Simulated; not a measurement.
# A convergence test on PbS (Galena): wavefunction cutoff

Aim: see how gap, energy and time of PbS (Galena) follow the wavefunction cutoff.

Main program and level: unnamed code; DFT, PBE, plane waves, PAW; PAW set soft_1.

The database entry behind the starting cell differs from later determinations by our own check (about 0.1 % short), so it need not match the best structure at ambient conditions.

## (1) Set-up

Symmetry: Fm-3m, No. 225, cubic system. The conventional cell has a = 5.931 Å, b = 5.931 Å, c = 5.931 Å, α = 90.00°, β = 90.00°, γ = 90.00°. Nearest to Pb lie 6 S at 2.97 Å. Nearest to S lie 6 Pb at 2.97 Å. Farther neighbours and most contacts between anions are not listed.

The cell and positions come from the Crystallography Open Database and are kept as given unless a step says otherwise. Spin-orbit coupling is left out unless a step names it.

## (2) Wavefunction cutoff: 190 eV

The input, input.yaml:

```yaml
crystal:
  lattice:
    - [0.0, 2.96575, 2.96575]
    - [2.96575, 0.0, 2.96575]
    - [2.96575, 2.96575, 0.0]
  atoms:
    - { symbol: Pb, position: [0.0, 0.0, 0.0] }
    - { symbol: S, position: [0.5, 0.5, 0.5] }
kpoints:
  mp_grid: { grid: [6, 6, 6] }
  band_path:
    path:
      - [0.0, 0.0, 0.0]
      - [0.5, 0.0, 0.5]
      - [0.625, 0.25, 0.625]
      - [0.375, 0.375, 0.75]
      - [0.5, 0.5, 0.5]
      - [0.5, 0.25, 0.75]
    npoints: 1
hamiltonian:
  xc: pbe
  pseudopotentials: { kind: paw, paw: { folder: soft_1 } }
scf:
  occupations: { method: fermi_dirac, width: 0.02 }
  n_extra_bands: 4
  max_iter: 80
output:
  eigenvalues: true
basis:
  ecutwfc: 190.0
```

The run is started by

```sh
$ dft run input.yaml --threads 24 --pin off --max-ram 82944MiB --backend cuda --events-out ev --progress --plain --runs-dir out --devices 1 --max-vram 78GiB
```

Numbers of over 12 decimals in the logs are rounded to 6 here.

The program printed:

```text
Warning: basis.ecutwfc = 190 eV is below the records' recommended 420 eV, and the density's cutoff is lower with it unless basis.ecutrho_ratio is high enough to keep the records' density cutoff: compare with a run at a higher cutoff
scf.n_extra_bands = 4 over 10 filled bands (N_el = 20.0): the run solves 14 bands
GPUs: using 1 of 1 available (devices: 1).
Engine: dft, aarch64-unknown-linux-gnu
Pseudopotentials: kind: paw
Pseudopotential: Pb, paw, valence charge 14, recommended cutoff 420 eV (normal), soft_1/Pb.paw
Pseudopotential: S, paw, valence charge 6, recommended cutoff 420 eV (normal), soft_1/S.paw
Functional definition: PBE
  parameter kappa = 0.804
  parameter beta = 0.066725
  exchange = pbe_x(kappa = kappa, mu = beta*pi^2/3)
  correlation = pbe_c(beta = beta)
device memory: the entry about to start is reckoned to put 0.6 GiB on a device that reports 180.3 GiB free (of which the cap on the GPU budget leaves the run 78.0 GiB)
GPU FFT provider: cuFFT
GPU libraries: cuBLAS 13.8.1, cuFFT 12.4.0, cuSOLVER 12.3.2
GPU matrix products: emulated (plane waves: as basis.precision tells), large ones in fixed point in workspaces of 1.00 GiB
Crystal: 2 atoms, lattice volume = 52.172 Å³
Basis set: ecut = 190 eV, 331 PW (Γ)
Bands: 14, of which v1, the nominal top of the filled ones, is band 10 counted from 1 (9 counted from 0)
Symmetry: 48 space group operations
Space group: Fm-3m (ITA 225), of the structure as read, at distance tolerance 3.7e-5 Å
k-points: 16 of 216
Non-local potential: Pb, projectors of the file, l = 0: 2, l = 1: 2, l = 2: 2, l = 3: 1
Non-local potential: S, projectors of the file, l = 0: 2, l = 1: 2, l = 2: 1
PAW form: soft (Blöchl's): semilocal exchange-correlation on the pseudo side does not see the compensation charge
PAW one-centre angular grid: Pb, 590 points (default); XC on 64 Gauss nodes
PAW one-centre angular grid: S, 110 points (default); XC on 64 Gauss nodes
Initial density: superposition of atomic densities (chi_scale 0.1, normalization cell, long waves kept (reshape's long-wave potential 0.00 eV rms))
Initial wavefunctions: pseudopotential atomic-orbital guess
GPU buffer pool allocated for 8000 grid points (all kernels)
GPU transforms: local potential and band sums: pruned to the plane-wave sphere, on 18×20×20
Functional: x = pbe(κ = 0.804, μ = 0.219515), c = pbe(β = 0.066725)
SCF iter   1: F=—  HF=-12804.572170 eV  |F-HF|=—  |Δ(HF+E_count)|=         —  Δρ=7.04e-2  dr2=2.46e0  ethr=3.10e-3  ⟨swp⟩=5.5  Hψ=1301  notcnv=0
preconditioner: auto → none  [insulator: Δε(μ)=0.967 eV  Ē_g=15.249 eV  σ=0.020 eV  W_gap=1.00  n_scr=14 (ndim 8)  ℏωp=23.0 eV  f_vac=0.000  D(μ)=0.00/eV (n_scr^D=0)  ε∞_Penn≈3.3]
SCF iter   2: F=—  HF=-12803.813697 eV  |F-HF|=—  |Δ(HF+E_count)|=   7.58e-1  Δρ=2.75e-2  dr2=3.40e-1  ethr=3.10e-3  ⟨swp⟩=3.0  Hψ=632  notcnv=0
SCF iter   3: F=—  HF=-12803.777100 eV  |F-HF|=—  |Δ(HF+E_count)|=   3.66e-2  Δρ=5.98e-3  dr2=1.38e-2  ethr=1.70e-3  ⟨swp⟩=3.0  Hψ=486  notcnv=0
SCF iter   4: F=—  HF=-12803.778634 eV  |F-HF|=—  |Δ(HF+E_count)|=   1.53e-3  Δρ=4.48e-4  dr2=7.90e-5  ethr=6.88e-5  ⟨swp⟩=2.4  Hψ=349  notcnv=0
SCF iter   5: F=—  HF=-12803.778605 eV  |F-HF|=—  |Δ(HF+E_count)|=   2.87e-5  Δρ=4.90e-5  dr2=7.39e-7  ethr=3.95e-7  ⟨swp⟩=2.4  Hψ=335  notcnv=0
SCF iter   6: F=-12803.778606 eV  HF=-12803.778606 eV  |F-HF|=1.59e-8  |Δ(HF+E_count)|=   8.57e-7  Δρ=3.75e-6  dr2=3.78e-9  ethr=5.00e-10  ⟨swp⟩=4.3  Hψ=938  notcnv=0
SCF 1 converged in 6 iterations: F = -12803.778606 eV  dr2 = 3.78e-9
[...]
device memory: the entry about to start is reckoned to put 1.2 GiB on a device that reports 182.5 GiB free (of which the cap on the GPU budget leaves the run 78.0 GiB)
NSCF: frozen V_eff on 6 k-points
SCF converged after 6 iterations
Free energy (F): -12803.778606 eV
Harris-Foulkes:  -12803.778606 eV  (|F-HF|=1.59e-8)
Internal energy: -12803.778606 eV  (E = F + TS)
E sigma→0 (E₀):  -12803.778606 eV
Fermi energy:    8.886981 eV
--- Per-component energies (eV) ---
  E_band       = -61.570319
  E_kinetic    = 421.721597
  E_local      = -1168.390549  (includes V_loc(G=0)·N_el)
  E_nonlocal   = 310.171519
  E_hartree    = 430.843371
  E_xc         = -302.560395
  E_vxc        = -230.269836  (∫ρ·V_xc dr)
  E_paw        = -10982.208461  (= ΣΔE_a)
  E_vpaw       = -256.490842  (= ΣTr[D̂ρ^β])
  E_aug_tail   = 0.000716  (compensation charges beyond the density's cutoff)
  E_ewald      = -1513.356403
  E_smearing   = -0.000000  (= −TS)
  E_closure    = -0.000000  (closes the sum)
  Σ components = -12803.778606   (vs F -12803.778606, Δ=0.00e0)
--- Band table (eV; the first three rows and the last of 16) ---
  k-point 0: bands = [... 6 lower, 2.3849, 6.5186, 6.5186, 6.5186, 14.0625, 14.0625, 14.0625, 15.4490]
  k-point 1: bands = [... 6 lower, 1.6840, 6.6104, 6.6104, 7.0402, 12.2257, 12.9531, 12.9531, 15.3852]
  k-point 2: bands = [... 6 lower, 0.2964, 6.7947, 6.7947, 7.8884, 10.2443, 11.5245, 11.5245, 16.0658]
  k-point 15: bands = [... 6 lower, 0.4988, 3.9088, 4.7615, 6.8713, 12.1240, 13.0097, 13.8923, 15.7242]
```

It took 1.7 s on 1 × NVIDIA GB200 (shared by 2 runs) with 24 threads of Arm Neoverse V2, shared host; peak memory 1.1 GiB.

Reading the cycles: dr2 is the Hartree energy of the density residual (eV), the measure of convergence; HF is the Harris–Foulkes estimate of the energy, which meets the free energy F at convergence.

Numbers from this step:

```yaml
gap: 0.7806 eV
valence_top_at: L
conduction_bottom_at: L
least_direct_gap: 0.7806 eV
```

The gap is direct, at (0.500, 0.500, 0.500).

## (3) Wavefunction cutoff: 290 eV

input.yaml: that of step 2 with these lines changed.

```diff
@@ -23,3 +23,3 @@
 scf:
-  occupations: { method: fermi_dirac, width: 0.02 }
+  occupations: { method: fixed }
   n_extra_bands: 4
@@ -29,2 +29,2 @@
 basis:
-  ecutwfc: 190.0
+  ecutwfc: 290.0
```

The program printed:

```text
[...]
GPUs: using 1 of 1 available (devices: 1).
[...]
GPU FFT provider: cuFFT
GPU libraries: cuBLAS 13.8.1, cuFFT 12.4.0, cuSOLVER 12.3.2
[...]
Crystal: 2 atoms, lattice volume = 52.172 Å³
Basis set: ecut = 290 eV, 561 PW (Γ)
Bands: 14, of which v1, the nominal top of the filled ones, is band 10 counted from 1 (9 counted from 0)
[... 1 set-up line as in the run before ...]
[...]
Fermi energy:    8.562927 eV
[...]
--- Band table (eV; the first three rows and the last of 16) ---
  k-point 0: bands = [... 6 lower, 2.5300, 6.3946, 6.3946, 6.3946, 13.8008, 13.8008, 13.8008, 15.3000]
  k-point 1: bands = [... 6 lower, 1.7816, 6.4670, 6.4670, 6.9448, 11.9936, 12.5969, 12.5969, 15.2462]
  k-point 2: bands = [... 6 lower, 0.4371, 6.6561, 6.6561, 7.8335, 10.0464, 11.1366, 11.1366, 15.9373]
  k-point 15: bands = [... 6 lower, 0.7733, 3.7372, 4.5967, 6.7619, 11.7438, 12.8279, 13.6712, 15.4519]
[key lines of the parts left out:]
SCF converged after 7 iterations
Free energy (F): -12811.881041 eV
```

Run time: 1.6 s. Hardware: 1 × NVIDIA GB200 (shared by 2 runs) with 24 threads; peak memory 1.1 GiB; 1.6 s of CPU time.

Numbers from this step:

| Item | Value |
| --- | --- |
| gap | 0.3836 eV |
| valence top at | L |
| conduction bottom at | L |
| least direct gap | 0.3836 eV |

The gap is 0.384 eV, −0.397 eV from the run before at this level.

## (4) Wavefunction cutoff: 420 eV (the default)

input.yaml, the sections that differ from step 3:

```yaml
kpoints:
  mp_grid: { grid: [6, 6, 6] }
  band_path:
    path:
      - [[0.0, 0.0, 0.0], [0.5, 0.0, 0.5], [0.625, 0.25, 0.625]]
      - [[0.375, 0.375, 0.75], [0.0, 0.0, 0.0], [0.5, 0.5, 0.5], [0.5, 0.25, 0.75], [0.5, 0.0, 0.5]]
    npoints: 10
scf:
  occupations: { method: fermi_dirac, width: 0.02 }
  n_extra_bands: 4
# crystal, hamiltonian, output: as in step 3
# basis: removed
```

The program printed:

```text
[...]
GPUs: using 1 of 1 available (devices: 1).
[...]
GPU FFT provider: cuFFT
GPU libraries: cuBLAS 13.8.1, cuFFT 12.4.0, cuSOLVER 12.3.2
[...]
Crystal: 2 atoms, lattice volume = 52.172 Å³
Basis set: ecut = 420 eV, 965 PW (Γ)
Bands: 14, of which v1, the nominal top of the filled ones, is band 10 counted from 1 (9 counted from 0)
[... 1 set-up line as in the run before ...]
[...]
Fermi energy:    8.747921 eV
[...]
--- Band table (eV; the first three rows and the last of 16) ---
  k-point 0: bands = [... 6 lower, 2.5299, 6.3906, 6.3906, 6.3906, 13.7847, 13.7847, 13.7847, 15.2683]
  k-point 1: bands = [... 6 lower, 1.7801, 6.4642, 6.4642, 6.9416, 11.9816, 12.5835, 12.5835, 15.2326]
  k-point 2: bands = [... 6 lower, 0.4375, 6.6541, 6.6541, 7.8314, 10.0392, 11.1237, 11.1237, 15.9280]
  k-point 15: bands = [... 6 lower, 0.7763, 3.7339, 4.5933, 6.7597, 11.7311, 12.8180, 13.6648, 15.4395]
[key lines of the parts left out:]
SCF converged after 6 iterations
Free energy (F): -12811.978533 eV
```

The job ended after 1.8 s (1 × NVIDIA GB200 (shared by 2 runs) with 24 threads; peak memory 1 GiB; 1.8 s of CPU time).

This step gave:

```
gap                  : 0.3666 eV
valence top at       : L
conduction bottom at : L
least direct gap     : 0.3666 eV
```

The gap is 0.367 eV, −0.017 eV from the run before at this level.

## (5) Wavefunction cutoff: 630 eV

input.yaml, the sections that differ from step 4:

```yaml
kpoints:
  mp_grid: { grid: [6, 6, 6] }
  band_path:
    path:
      - [0.0, 0.0, 0.0]
      - [0.5, 0.0, 0.5]
      - [0.625, 0.25, 0.625]
      - [0.375, 0.375, 0.75]
      - [0.5, 0.5, 0.5]
      - [0.5, 0.25, 0.75]
    npoints: 1
scf:
  occupations: { method: fixed }
  n_extra_bands: 4
  max_iter: 80
basis:
  ecutwfc: 630.0
# crystal, hamiltonian, output: as in step 4
```

The program printed:

```text
[...]
GPUs: using 1 of 1 available (devices: 1).
[...]
GPU FFT provider: cuFFT
GPU libraries: cuBLAS 13.8.1, cuFFT 12.4.0, cuSOLVER 12.3.2
[...]
Crystal: 2 atoms, lattice volume = 52.172 Å³
Basis set: ecut = 630 eV, 1893 PW (Γ)
Bands: 14, of which v1, the nominal top of the filled ones, is band 10 counted from 1 (9 counted from 0)
[... 1 set-up line as in the run before ...]
[...]
Fermi energy:    8.564301 eV
[...]
--- Band table (eV; the first three rows and the last of 16) ---
  k-point 0: bands = [... 6 lower, 2.5295, 6.3905, 6.3905, 6.3905, 13.7846, 13.7846, 13.7846, 15.2670]
  k-point 1: bands = [... 6 lower, 1.7798, 6.4641, 6.4641, 6.9415, 11.9814, 12.5832, 12.5832, 15.2318]
  k-point 2: bands = [... 6 lower, 0.4372, 6.6540, 6.6540, 7.8311, 10.0390, 11.1233, 11.1233, 15.9274]
  k-point 15: bands = [... 6 lower, 0.7759, 3.7338, 4.5932, 6.7595, 11.7309, 12.8176, 13.6646, 15.4391]
[key lines of the parts left out:]
SCF converged after 7 iterations
Free energy (F): -12811.980003 eV
```

The job ended after 1.7 s (1 × NVIDIA GB200 (shared by 2 runs) with 24 threads; peak memory 1 GiB; 1.7 s of CPU time).

This step gave:

```yaml
gap: 0.3667 eV
valence_top_at: L
conduction_bottom_at: L
least_direct_gap: 0.3667 eV
```

The gap is 0.367 eV, as in the run before at this level.

## (6) The series

Differences are against the last row; a negative gap means that bands overlap, and a run with a band path holds that path's time. Times are wall times on 1 × NVIDIA GB200 (shared by 2 runs) with 24 threads of Arm Neoverse V2, shared host, good to a factor of about two.

```csv
wavefunction cutoff,gap (eV),direct gap (eV),gap error (eV),energy error (meV/atom),irreducible k,time
190 eV,0.781,0.781,+0.414,+4100.7,16,1.7 s
290 eV,0.384,0.384,+0.017,+49.5,16,1.6 s
420 eV,0.367,0.367,−0.0001,+0.7,16,1.8 s
630 eV,0.367,0.367,+0.000,+0.0,16,1.7 s
```

## (7) What came out

* 190 eV: 0.781 eV
* 290 eV: 0.384 eV
* 420 eV: 0.367 eV
* 630 eV: 0.367 eV

The gap holds to 0.02 eV from 290 eV on. At 190 eV the gap is off by +0.414 eV and the energy by +4101 meV/atom.

[Paths, hosts, dates, memory and timing lines, banners, echoed tables and standing remarks are left out of the program output.]

[Logs are printed without paths, hosts, clocks, repeated set-up lines and the standing remarks that a program may print on its own settings, such as how far it seeks lower states.]

[Runs of the session that timed out or met a known fault of the program may be left out.]

[Cells called generated may have been cut or substituted from an entry of the Crystallography Open Database or the Materials Project.]

[Hosts, paths, dates, database ids (printed as entryN), source tags and the programs' standing remarks are cut or masked in the printed files.]
